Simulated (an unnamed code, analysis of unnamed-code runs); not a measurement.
Records of electronic-structure calculations.

**Can an added electron hop between Mn atoms in RbMnF4 (P2_1/c)?**

The cell holds 48 atoms: 8 Rb, 8 Mn and 32 F. Its edges and angles: a = 11.104 Å, b = 9.819 Å, c = 9.874 Å, α = 68.6°, β = 56.5°, γ = 55.9°. It derives from RbMnF4 (space group P2_1/c). Nearest the centre at fractional (0.375, 0.375, 0.625): F33 at 0.65 Å, Mn11 at 1.96 Å, Mn10 at 2.00 Å, F18 at 2.42 Å, F19 at 2.45 Å, F26 at 2.72 Å, F31 at 2.94 Å, F29 at 2.95 Å. The cell carries charge −1.

- method: plane-wave PAW DFT, PBEsol+U; relaxation of all atoms of a supercell at fixed charge in a uniform background; PAW set soft_1 (and 3 further levels or steps)
- program: the unnamed code and analysis of the unnamed code runs 0.2.0
- settings of one run: cutoff 420 eV, 1×1×1 k-mesh, smearing width 0.01 eV, sites (9, 10), host order antiferromagnetic in the unit cell, high spin, PAW set soft 1, cell from the host's, relaxed in a run of its own, Hubbard terms Mn d U_eff 4.5 eV
- cost: 14 runs, 3.8 min in all on 4 threads of INTEL XEON PLATINUM 8581C at 2.30GHz (Emerald Rapids), shared host (the runs of this entry)
- notes: The cell carries charge −1 in a uniform background. The run is spin-polarised, with a total moment of 1.00 μB a cell (absolute 34.14). One k-point samples the zone, so gaps and level spacings can miss the band edges. A straight line need not be the lowest path, so the true barrier at this U can be lower, or higher if the ends can still break their symmetry; the top can also fall between the computed points, which would raise it. The magnetic order was assumed and need not be the ground state. The total moment is locked, so a carrier of the other spin direction was not tried.
- barrier forward: 0.18 eV
- barrier backward: 0.06 eV
- distance of the two sites without the carrier: 3.94 Å
- carrier at the midpoint: shared

On this line the electron must cross 0.18 eV to hop 3.94 Å; the second site lies 0.11 eV higher, and the way back costs 0.06 eV. At the midpoint the lowest state found shares the carrier between both sites, and no finished start kept it on one. That fits an adiabatic hop but does not prove it, since self-interaction left by this U favours sharing too.

[Hosts, paths, dates, database ids (printed as entryN), source tags and the programs' standing remarks are cut or masked in the printed files.]
